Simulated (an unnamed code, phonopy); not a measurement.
## Sc: static energy against volume, fitted and tested on a withheld row

System: Sc, 2 Sc in the cell, space group P6_3/mmc. From the study “Sc (P6_3/mmc): a volume series of phonon spectra”.

Method: DFT PBEsol, scalar-relativistic, plane waves, PAW (unnamed code). Settings shared by all rows: cutoff 420 eV. The q-mesh is coarse, and the expansion can converge slowly with it.

Computed values, one withheld:

| volume (Å³/atom) | static energy (meV/atom) |
| --- | --- |
| 22.923 | 3.84 |
| 23.277 | ? |
| 23.632 | 0.00 |
| 23.986 | 0.99 |
| 24.341 | 3.75 |
| 24.813 | 10.01 |

Choose a law, fit it, and give the withheld static energy (volume = 23.277 Å³/atom).

**Law.** Energy against volume follows the Birch–Murnaghan form, which is a polynomial in the Eulerian strain: second order (which fixes B′ at 4), a parabola in t = (V/23.986)^(−2/3) − 1. In symbols, E = c0 + c1 t + c2 t², with static energy in meV/atom.

**Fit.** Least squares on 5 rows gives c0 = 0.98956, c1 = -194.117 and c2 = 9359.98.

| volume (Å³/atom) | t | computed | fit | computed − fit |
| --- | --- | --- | --- | --- |
| 22.923 | 0.030681 | 3.84 | 3.845 | -0.005 |
| 23.632 | 0.0099617 | 0.00 | -0.015 | 0.015 |
| 23.986 | 0 | 0.99 | 0.990 | 0.000 |
| 24.341 | -0.0097468 | 3.75 | 3.771 | -0.021 |
| 24.813 | -0.022345 | 10.01 | 10.000 | 0.010 |

The slope vanishes at t = 0.01037, so the minimum lies at V = 23.986 × (1 + t)^(−3/2) = 23.62 Å³/atom. There B = V d²E/dV² = (4/9)(1 + t)² (d²E/dt²) / V = 57.6 GPa.

**Prediction.** At volume = 23.277 Å³/atom, t = 0.020204, so the law predicts 0.888 meV/atom. The computed value is 0.91 meV/atom, 0.022 above the prediction. The row lies between fitted rows, so this is an interpolation. The miss is 1.7 times the rms residual of the fit, 0.012.

Measured cost of this study's runs, whether or not they are used above (unnamed code, Sc, 2 atoms, cutoff 420 eV), all on 8 threads of Arm Neoverse V1, shared host:

| run | level | k-mesh | q-mesh | runs | wall time |
| --- | --- | --- | --- | --- | --- |
| SCF | PBEsol, spin-polarised | 6×6×4 | – | 1 | 1.5 s |
| cell relaxation | PBEsol | 15×15×8 | – | 7 | 2.1 to 4.2 s each |
| DFPT phonons | PBEsol | 15×15×8 | 3×3×2 | 6 | 59 to 63 s each |

[Hosts, paths, dates, database ids (printed as entryN), source tags and the programs' standing remarks are cut or masked in the printed files.]

[A step with changed settings may run another functional than the one named; its input shows which.]
